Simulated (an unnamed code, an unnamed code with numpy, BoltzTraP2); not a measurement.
# Band extrema and thermoelectric coefficients of H, part 2 of 3

Wanted: the gap, valleys, effective masses and constant-relaxation-time transport of H.

unnamed code; DFT PBEsol, scalar-relativistic, plane waves, PAW.

So far, gap on the ground-state mesh (eV): step 2 (a first look on a coarse mesh) 8.75; step 3 (rough relaxation) 8.59; step 4 (relaxing the structure) 8.87; step 5 (relaxing the structure) 8.87; step 6 (tight relaxation) 8.97. The relaxed cell has a = 3.554, c = 4.483 Å (conventional setting).

## Step 7: Band mesh and path

A mesh of 16×16×16 points at fixed density shows where the extrema lie and feeds the interpolation.

Contents of input.yaml:

```yaml
crystal:
  lattice:
    - [-1.7769716464, 1.7769716464, 2.2412544899]
    - [1.7769716464, -1.7769716464, 2.2412544899]
    - [1.7769716464, 1.7769716464, -2.2412544899]
  atoms:
    - { symbol: H, position: [0.9153142768, 0.9153142768, 0.0] }
    - { symbol: H, position: [0.0846857232, 0.0846857232, 0.0] }
kpoints:
  mp_grid: { grid: [10, 10, 10] }
  band_path:
    path:
      - [[0.0, 0.0, 0.0], [0.0, 0.0, 0.5], [0.25, 0.25, 0.25], [0.0, 0.5, 0.0], [0.0, 0.0, 0.0], [0.5, 0.5, -0.5], [0.40715155, 0.59284845, -0.40715155]]
      - [[-0.40715155, 0.40715155, 0.40715155], [0.0, 0.0, 0.0]]
      - [[0.0, 0.0, 0.5], [-0.31430309, 0.31430309, 0.5]]
      - [[0.5, 0.5, -0.31430309], [0.5, 0.5, -0.5]]
    npoints: 8
hamiltonian:
  xc: pbesol
scf:
  occupations: { method: gaussian, width: 0.01 }
  n_extra_bands: 8
output:
  eigenvalues: true
  boltztrap: { nscf_kmesh: [16, 16, 16] }
checkpoint:
  read: start.run
  write: ck
  compress: false
  write_wavefunctions: false
  write_every: 100000
```

Launch:

```console
$ dft run input.yaml --threads 2 --pin off --max-ram 5120MiB --backend cpu --events-out ev --progress --plain --runs-dir out
```

Numbers of over 12 decimals in the logs are rounded to 6 here.

Output:

```text
Warning: checkpoint.read: basis.xc_grid differs: saved 2, current 1 (points along each axis for each point of the dense box; where the key is left out runs that use forces, runs that use the stress, dielectric runs by a finite field, finite-displacement phonons, runs of phonons.displacement_patterns under a GGA or a meta-GGA, phonons by method: dfpt, dielectric runs by the response, runs on support functions, runs on [...]
[...]
Crystal: 2 atoms, lattice volume = 28.308 Å³
Basis set: ecut = 420 eV, 551 PW (Γ)
Bands: 9, of which v1, the nominal top of the filled ones, is band 1 counted from 1 (0 counted from 0)
Symmetry: 16 space group operations
[...]
k-points: 102 of 1000
[...]
SCF iter   2: F=-31.232857 eV  HF=-31.232857 eV  |F-HF|=3.30e-12  |Δ(HF+E_count)|=  6.17e-12  Δρ=7.24e-8  dr2=3.32e-13  ethr=1.00e-12  ⟨swp⟩=2.1  Hψ=1492  notcnv=0
SCF 1 converged in 2 iterations: F = -31.232857 eV  dr2 = 3.32e-13
[...]
NSCF: frozen V_eff on 76 k-points
[...]
SCF converged after 2 iterations
Free energy (F): -31.232857 eV
[...]
Internal energy: -31.232857 eV  (E = F + TS)
E sigma→0 (E₀):  -31.232857 eV
Fermi energy:    -3.740143 eV
[...]
--- Band table (eV; the first three rows and the last of 102) ---
[...]
```

Wall time 2.9 s (2 threads of Arm Neoverse N1, shared host); peak memory 0.26 GiB.

Electronic bands along the path, in eV, zero at the Fermi level of the run; v1 is the highest filled band, c1 the lowest empty one:

```tsv
point	v1	c1	c2
Γ	-6.24	8.08	11.46
halfway	-5.62	6.93	9.85
X	-4.88	6.16	8.79
halfway	-4.85	6.62	7.40
P	-4.81	6.68	8.00
halfway	-4.95	5.17	9.24
N	-5.07	4.49	11.41
halfway	-5.71	6.16	11.86
Γ	-6.24	8.08	11.46
halfway	-5.41	5.53	12.87
M	-4.49	5.24	10.37
halfway	-4.50	5.33	9.55
S	-4.55	5.60	8.39
jump to S0	-4.55	5.60	8.39
halfway	-5.45	6.73	8.63
Γ	-6.24	8.08	11.46
jump to X	-4.88	6.16	8.79
halfway	-4.79	6.73	7.51
R	-4.60	5.95	8.43
jump to G	-4.60	5.95	8.43
halfway	-4.52	5.42	9.54
M	-4.49	5.24	10.37
```

The electronic bands as a text plot (rows in eV, shown from -6.2 to 6.8 only; labels by their first letter):

```
    6.5 |     ++  ++ ++                          +++      ++++
    6.0 |       ++     +       +      ++        +        +
    5.4 |               +     +         ++ +++++              +++
    4.9 |                ++  +            +
    4.3 |                  ++
    3.8 |
    3.3 |
    2.7 |
    2.2 |
    1.6 |
    1.1 |
    0.5 |
    0.0 |
   -0.5 |
   -1.1 |
   -1.6 |
   -2.2 |
   -2.7 |
   -3.3 |
   -3.8 |
   -4.3 |                                  *****              ***
   -4.9 |      **************            **     ***      *****
   -5.4 |    **              **         *          *
   -6.0 |****                  *********            *****
         Γ       X    P    N       Γ        M S|S      Γ|X  R|G M
```

On this path the gap is indirect, 8.97 eV, with the valence top at M and the conduction bottom at N. The least direct gap is 9.56 eV.

## Step 8: Curvature at the band edges

The curvature is taken from levels at small steps around each extremum, in 13 directions and at two step lengths.

input.yaml, the sections that differ from step 7:

```yaml
kpoints:
  mp_grid: { grid: [10, 10, 10] }
output:
  eigenvalues: true
  eigenstates:
    kpoints:
      - [0.0, -0.5, 0.0]
      - [-0.002262511, -0.497737489, 0.002262511]
      - [0.002262511, -0.502262511, 0.002262511]
      - [0.002853654, -0.497146346, -0.002853654]
      - [0.0, -0.5, 0.003199673]
      - [-0.003199673, -0.496800327, 0.0]
      - [0.000418001, -0.496382325, -0.000418001]
      - [-0.003617675, -0.500418001, 0.003617675]
      [... 151 more points cut here ...]
# crystal, hamiltonian, scf, checkpoint: as in step 7
```

Output:

```text
[...]
Crystal: 2 atoms, lattice volume = 28.308 Å³
Basis set: ecut = 420 eV, 551 PW (Γ)
Bands: 9, of which v1, the nominal top of the filled ones, is band 1 counted from 1 (0 counted from 0)
Symmetry: 16 space group operations
[...]
k-points: 102 of 1000
[...]
SCF iter   2: F=-31.232857 eV  HF=-31.232857 eV  |F-HF|=3.30e-12  |Δ(HF+E_count)|=  6.17e-12  Δρ=7.24e-8  dr2=3.32e-13  ethr=1.00e-12  ⟨swp⟩=2.1  Hψ=1492  notcnv=0
SCF 1 converged in 2 iterations: F = -31.232857 eV  dr2 = 3.32e-13
[...]
SCF converged after 2 iterations
Free energy (F): -31.232857 eV
[...]
Internal energy: -31.232857 eV  (E = F + TS)
E sigma→0 (E₀):  -31.232857 eV
Fermi energy:    -3.740143 eV
[...]
--- Band table (eV; the first three rows and the last of 102) ---
[...]
```

It took 1.9 s on 2 threads; peak memory 0.25 GiB; 3.5 s of CPU time.

This step gave:

```
gap                             : 8.973 eV
least direct gap at the extrema : 9.556 eV
```

Principal masses from central differences at 0.008 and 0.03 1/Å; none where several bands meet, where no mass tensor could be fitted or where the gap at the point is too small for a parabola. Band extrema:

```tsv
band	point	k1	k2	k3	valleys in the zone	degeneracy	E - E_VBM (eV)	direct gap there (eV)	m1 (m_e)	m2 (m_e)	m3 (m_e)	DOS mass of one valley (m_e)	conductivity mass (m_e)	non-parabolicity (1/eV)
conduction	N	0	-0.5	0	4	1	8.973	9.556	0.528	1.08	1.44	0.936	0.853	-
valence	M	-0.5	-0.5	-0.5	1	1	0	9.73	1.58	6.84	6.84	4.2	3.24	-
valence	P	0.25	0.25	0.25	2	1	-0.3267	11.49	4.64	4.64	12.5	6.46	5.87	-
```

Cartesian directions of the cell. Directional masses, by row:

```tsv
band	point	branch from the edge	offset from the edge (eV)	m along 100 (m_e)	m along 010 (m_e)	m along 001 (m_e)	m along 110 (m_e)	m along 101 (m_e)	m along 011 (m_e)	m along 111 (m_e)
conduction	N	1	0	0.993	1.07	0.644	1.03	0.536	0.804	0.661
valence	M	1	0	6.83	6.83	1.58	6.84	2.56	2.56	3.24
valence	P	1	0	4.66	4.66	12.9	4.66	6.74	6.74	5.83
```

Band alignment, in eV, zero at the valence-band maximum:

```tsv
	energy (eV)
conduction N	8.97
valence M	0.00
valence P	-0.33
```

The refined gap is 8.973 eV, within a few meV of the value on the ground-state mesh.

## Step 9: Transport from the interpolated bands

The bands are interpolated by star functions and summed on a fine mesh. With rigid bands and one relaxation time τ, the Seebeck coefficient is free of τ and the conductivities scale with it.

This step: DFT PBEsol, scalar-relativistic, plane waves, PAW (unnamed code with numpy post-processing).

This step gave:

* hole density-of-states mass at 300 K: 4.25 m_e, all valleys
* electron density-of-states mass at 300 K: 2.42 m_e, all valleys; rough where light
* gap used: 8.973 eV

Rigid bands, constant relaxation time; rows that the mesh does not resolve are left out; y agrees with x. Transport, by row, the first 40 of 48 rows:

```tsv
T (K)	doping (cm^-3, + holes)	mu - E_VBM (eV)	S x (uV/K)	S z (uV/K)	sigma/tau x (1/(Ω m s))	sigma/tau z (1/(Ω m s))	kappa_e/tau x (W/(m K s))	kappa_e/tau z (W/(m K s))	S² sigma/tau x (W/(m K² s))	S² sigma/tau z (W/(m K² s))	R_H, B along z (cm³/C)	Lorenz number (1e-8 V²/K²)	conductivity mass (m_e)	minority/majority carriers	mean S with tau ~ 1/DOS (uV/K)
300	-1.00e21	9.118	-69.9	-73	2.48e19	4.28e19	1.67e14	2.91e14	1.21e11	2.28e11	-0.00624	2.26	0.914	1.50e-154	-46.1
300	-3.00e20	9.031	-135.8	-138.8	7.76e18	1.29e19	4.74e13	8.04e13	1.43e11	2.49e11	-0.0208	2.05	0.892	1.40e-152	-101.7
300	-1.00e20	8.984	-216.3	-219.2	2.62e18	4.31e18	1.50e13	2.53e13	1.22e11	2.07e11	-0.0624	1.93	0.885	2.60e-151	-176.1
300	-3.00e19	8.947	-314.6	-317.5	7.89e17	1.29e18	4.39e12	7.38e12	7.80e10	1.30e11	-0.208	1.88	0.883	3.70e-150	-271.2
300	-1.00e19	8.916	-407.6	-410.5	2.63e17	4.31e17	1.45e12	2.44e12	4.37e10	7.27e10	-0.624	1.86	0.883	3.60e-149	-363.2
300	-3.00e18	8.884	-510.8	-513.7	7.90e16	1.29e17	4.34e11	7.29e11	2.06e10	3.41e10	-2.08	1.85	0.883	4.10e-148	-466
300	-1.00e18	8.856	-605.3	-608.2	2.63e16	4.31e16	1.45e11	2.43e11	9.65e9	1.60e10	-6.24	1.85	0.883	3.70e-147	-560.4
300	-1.00e17	8.796	-803.7	-806.5	2.63e15	4.31e15	1.44e10	2.43e10	1.70e9	2.81e9	-62.4	1.85	0.883	3.70e-145	-758.7
300	1.00e17	0.1989	882.9	871.4	4.24e14	1.59e15	2.47e9	8.35e9	3.31e8	1.21e9	58.1	1.82	3.46	3.70e-145	827.2
300	1.00e18	0.1394	684.5	673	4.24e15	1.59e16	2.47e10	8.35e10	1.99e9	7.21e9	5.81	1.82	3.46	3.70e-147	628.8
300	3.00e18	0.1109	590	578.4	1.27e16	4.77e16	7.42e10	2.50e11	4.43e9	1.60e10	1.94	1.82	3.46	4.10e-148	534.3
300	1.00e19	0.0795	486.5	474.9	4.24e16	1.59e17	2.48e11	8.36e11	1.00e10	3.59e10	0.581	1.82	3.47	3.70e-149	430.9
300	3.00e19	0.0503	392.5	381	1.27e17	4.76e17	7.46e11	2.51e12	1.96e10	6.91e10	0.193	1.83	3.47	3.90e-150	337.4
300	1.00e20	0.0163	291.4	279.7	4.25e17	1.58e18	2.52e12	8.45e12	3.61e10	1.23e11	0.0577	1.85	3.48	3.20e-151	237.4
300	3.00e20	-0.02	203.7	191.8	1.28e18	4.64e18	7.82e12	2.59e13	5.30e10	1.71e11	0.0189	1.92	3.52	2.60e-152	152.6
300	1.00e21	-0.0767	121.5	108.7	4.28e18	1.46e19	2.82e13	8.88e13	6.31e10	1.72e11	0.00527	2.09	3.66	8.70e-154	75.6
600	-1.00e21	9.102	-125.7	-132.7	2.42e19	4.25e19	2.92e14	5.45e14	3.82e11	7.48e11	-0.00624	2.07	0.93	2.30e-77	-89.8
600	-3.00e20	8.998	-212.1	-218.2	7.50e18	1.28e19	8.45e13	1.54e14	3.37e11	6.11e11	-0.0208	1.93	0.911	5.80e-76	-170.2
600	-1.00e20	8.928	-301.1	-307	2.52e18	4.29e18	2.77e13	4.99e13	2.29e11	4.04e11	-0.0625	1.88	0.906	6.70e-75	-256.6
600	-3.00e19	8.861	-402.8	-408.6	7.60e17	1.29e18	8.23e12	1.48e13	1.23e11	2.15e11	-0.208	1.86	0.904	8.10e-74	-357.3
600	-1.00e19	8.803	-496.9	-502.7	2.53e17	4.29e17	2.74e12	4.93e12	6.26e10	1.08e11	-0.625	1.85	0.903	7.50e-73	-451
600	-3.00e18	8.741	-600.4	-606.2	7.60e16	1.29e17	8.21e11	1.48e12	2.74e10	4.73e10	-2.08	1.85	0.903	8.40e-72	-554.5
600	-1.00e18	8.684	-695	-700.8	2.54e16	4.29e16	2.73e11	4.92e11	1.22e10	2.11e10	-6.25	1.85	0.903	7.60e-71	-649
600	-1.00e17	8.565	-893.4	-899.2	2.54e15	4.29e15	2.73e10	4.92e10	2.02e9	3.47e9	-62.5	1.85	0.903	7.60e-69	-847.4
600	1.00e17	0.4548	989.1	961.5	4.27e14	1.39e15	5.83e9	1.40e10	4.18e8	1.28e9	46.3	1.91	3.77	7.60e-69	912.6
600	1.00e18	0.3357	790.7	763.1	4.27e15	1.39e16	5.83e10	1.40e11	2.67e9	8.09e9	4.63	1.91	3.77	7.60e-71	714.2
600	3.00e18	0.2789	696.1	668.4	1.28e16	4.17e16	1.75e11	4.20e11	6.21e9	1.86e10	1.54	1.91	3.77	8.40e-72	619.5
600	1.00e19	0.2164	592.4	564.8	4.27e16	1.39e17	5.83e11	1.40e12	1.50e10	4.43e10	0.463	1.91	3.77	7.60e-73	515.9
600	3.00e19	0.1591	498.1	470.4	1.28e17	4.16e17	1.75e12	4.20e12	3.18e10	9.20e10	0.154	1.91	3.77	8.30e-74	421.6
600	1.00e20	0.095	395.6	367.6	4.27e17	1.38e18	5.87e12	1.40e13	6.69e10	1.86e11	0.0457	1.92	3.78	7.20e-75	319
600	3.00e20	0.0332	304.3	275.7	1.28e18	4.08e18	1.78e13	4.21e13	1.19e11	3.10e11	0.0149	1.95	3.82	7.30e-76	227.5
600	1.00e21	-0.046	212	181	4.28e18	1.29e19	6.18e13	1.40e14	1.92e11	4.24e11	0.00403	2.04	3.93	4.70e-77	133.8
900	-1.00e21	9.074	-166.7	-179.8	2.31e19	4.21e19	3.84e14	8.07e14	6.42e11	1.36e12	-0.00627	1.98	0.957	2.10e-51	-124.2
900	-3.00e20	8.947	-260.4	-272	7.16e18	1.27e19	1.14e14	2.33e14	4.86e11	9.41e11	-0.0209	1.89	0.938	3.60e-50	-214.8
900	-1.00e20	8.852	-352	-363.1	2.41e18	4.25e18	3.78e13	7.65e13	2.98e11	5.60e11	-0.0627	1.86	0.933	3.70e-49	-305.1
900	-3.00e19	8.755	-454.6	-465.6	7.25e17	1.28e18	1.13e13	2.28e13	1.50e11	2.76e11	-0.209	1.85	0.931	4.30e-48	-407.2
900	-1.00e19	8.669	-549	-559.9	2.42e17	4.25e17	3.76e12	7.60e12	7.29e10	1.33e11	-0.627	1.85	0.93	3.90e-47	-501.4
900	-3.00e18	8.575	-652.6	-663.5	7.26e16	1.28e17	1.13e12	2.28e12	3.09e10	5.61e10	-2.09	1.85	0.93	4.30e-46	-605
900	-1.00e18	8.49	-747.3	-758.2	2.42e16	4.25e16	3.76e11	7.60e11	1.35e10	2.44e10	-6.27	1.85	0.93	3.90e-45	-699.6
900	-1.00e17	8.311	-945.7	-956.6	2.42e15	4.25e15	3.76e10	7.60e10	2.16e9	3.89e9	-62.7	1.85	0.93	3.90e-43	-898
```

Mean of the diagonal. Table of Seebeck coefficient by p-type doping:

```tsv
p-type doping (cm^-3)	300 K (μV/K)	600 K (μV/K)	900 K (μV/K)
1.0e17	879	980	1049
1.0e18	681	782	850
3.0e18	586	687	756
1.0e19	483	583	652
3.0e19	389	489	557
1.0e20	288	386	454
3.0e20	200	295	362
1.0e21	117	202	264
```

The density of states has structure finer than the step of the table below, so its rows give means over 0.25 eV, whole bins alone (the curve runs from -1.5 to 10.5 eV). Peaks (eV: height): -0.380: 4.07, 9.580: 1.60.

Density of states against energy, zero at the valence-band maximum; means over each step:

```tsv
energy (eV)	density of states (states/eV/cell)
-1.25	0.534
-1.00	0.823
-0.75	1.40
-0.50	3.00
-0.25	1.63
0.00	0.212
0.25	0
0.50	0
0.75	0
1.00	0
1.25	0
1.50	0
1.75	0
2.00	0
2.25	0
2.50	0
2.75	0
3.00	0
3.25	0
3.50	0
3.75	0
4.00	0
4.25	0
4.50	0
4.75	0
5.00	0
5.25	0
5.50	0
5.75	0
6.00	0
6.25	0
6.50	0
6.75	0
7.00	0
7.25	0
7.50	0
7.75	0
8.00	0
8.25	0
8.50	0
8.75	0
9.00	0.118
9.25	0.439
9.50	0.989
9.75	1.19
10.00	0.941
10.25	0.824
```

Settings: bands on 16×16×16 points, 2116 star functions (5 a point), sums on 96×96×105; no shift of the gap.

The thermal density-of-states mass of electrons, 2.4 mₑ, agrees with 2.4 mₑ from the curvature and the valley count.

## Step 10: BoltzTraP2

BoltzTraP2 reads the same dense bands, as an independent check.

This step: DFT PBEsol, scalar-relativistic, plane waves, PAW; rigid bands, constant relaxation time (BoltzTraP2 26.3.1).

Launch:

```console
$ btp2 -vv -n 2 interpolate -m 5 -e -0.23 -E 0.23 boltztrap.boltztrap
$ btp2 -vv -n 2 integrate interpolation.bt2 300:1000:300
```

Output:

```text
[... loader messages cut ...]
INFO    │ successfully loaded a VASP calculation
INFO    │ Fermi energy: -0.137448
INFO    │ Number of independent second-order linear response tensors: 2
INFO    │ Nvalence (before BANDANA) = 2.0
INFO    │ BANDANA output
INFO    │ 0 -0.366884 -0.302329 True
INFO    │ 1 0.027434 0.159488 True
INFO    │ Nvalence (after BANDANA chops off low and high lying bands) = 2.0
INFO    │ there are 349 irreducible k points in the input
INFO    │ 1745 irreducible k points have been requested
INFO    │ 16 unique rotations
INFO    │ 27920 total k points in the sphere
INFO    │ 2005 irreducible k points have been generated
INFO    │ the interpolation took 0.712 s
INFO    │ about to save the results to <dir>
INFO    │ saving the results took 0.0719 s
INFO    │ successfully loaded a BT2 calculation
INFO    │ Fermi energy: -0.137448
INFO    │ sucessfully loaded interpolation.bt2
INFO    │ rebuilding the bands took 0.313 s
INFO    │ computing the DOS took 0.15 s
INFO    │ smoothing the DOS took 0.00105 s
INFO    │ Temperatures: [300. 600. 900.]
INFO    │ Fermi level from DFT: -0.137448
INFO    │ Refined Fermi level: -0.137397
INFO    │ Intrinsic chemical potential for each T: [-0.13739742 -0.13739742 -0.13739742]
INFO    │ Chemical potentials: [-3.40541746e-01 -3.40067110e-01 -3.39592474e-01 -3.39117837e-01
INFO    │  ...
INFO    │ computing the FD moments took 0.667 s
INFO    │ trace output file: interpolation.trace
INFO    │ conductivity/seebeck output file: interpolation.condtens
INFO    │ Hall coefficient output file: interpolation.halltens
INFO    │ JSON output file: interpolation.btj
```

It took 7.7 s on 2 threads; peak memory 0.38 GiB.

(Continued in part 3 of 3.)

[Launcher and loader lines and one remark on files are left out of these logs.]

[Logs are printed without paths, hosts, clocks, repeated set-up lines and the standing remarks that a program may print on its own settings, such as how far it seeks lower states.]

[Hosts, paths, dates, database ids (printed as entryN), source tags and the programs' standing remarks are cut or masked in the printed files.]
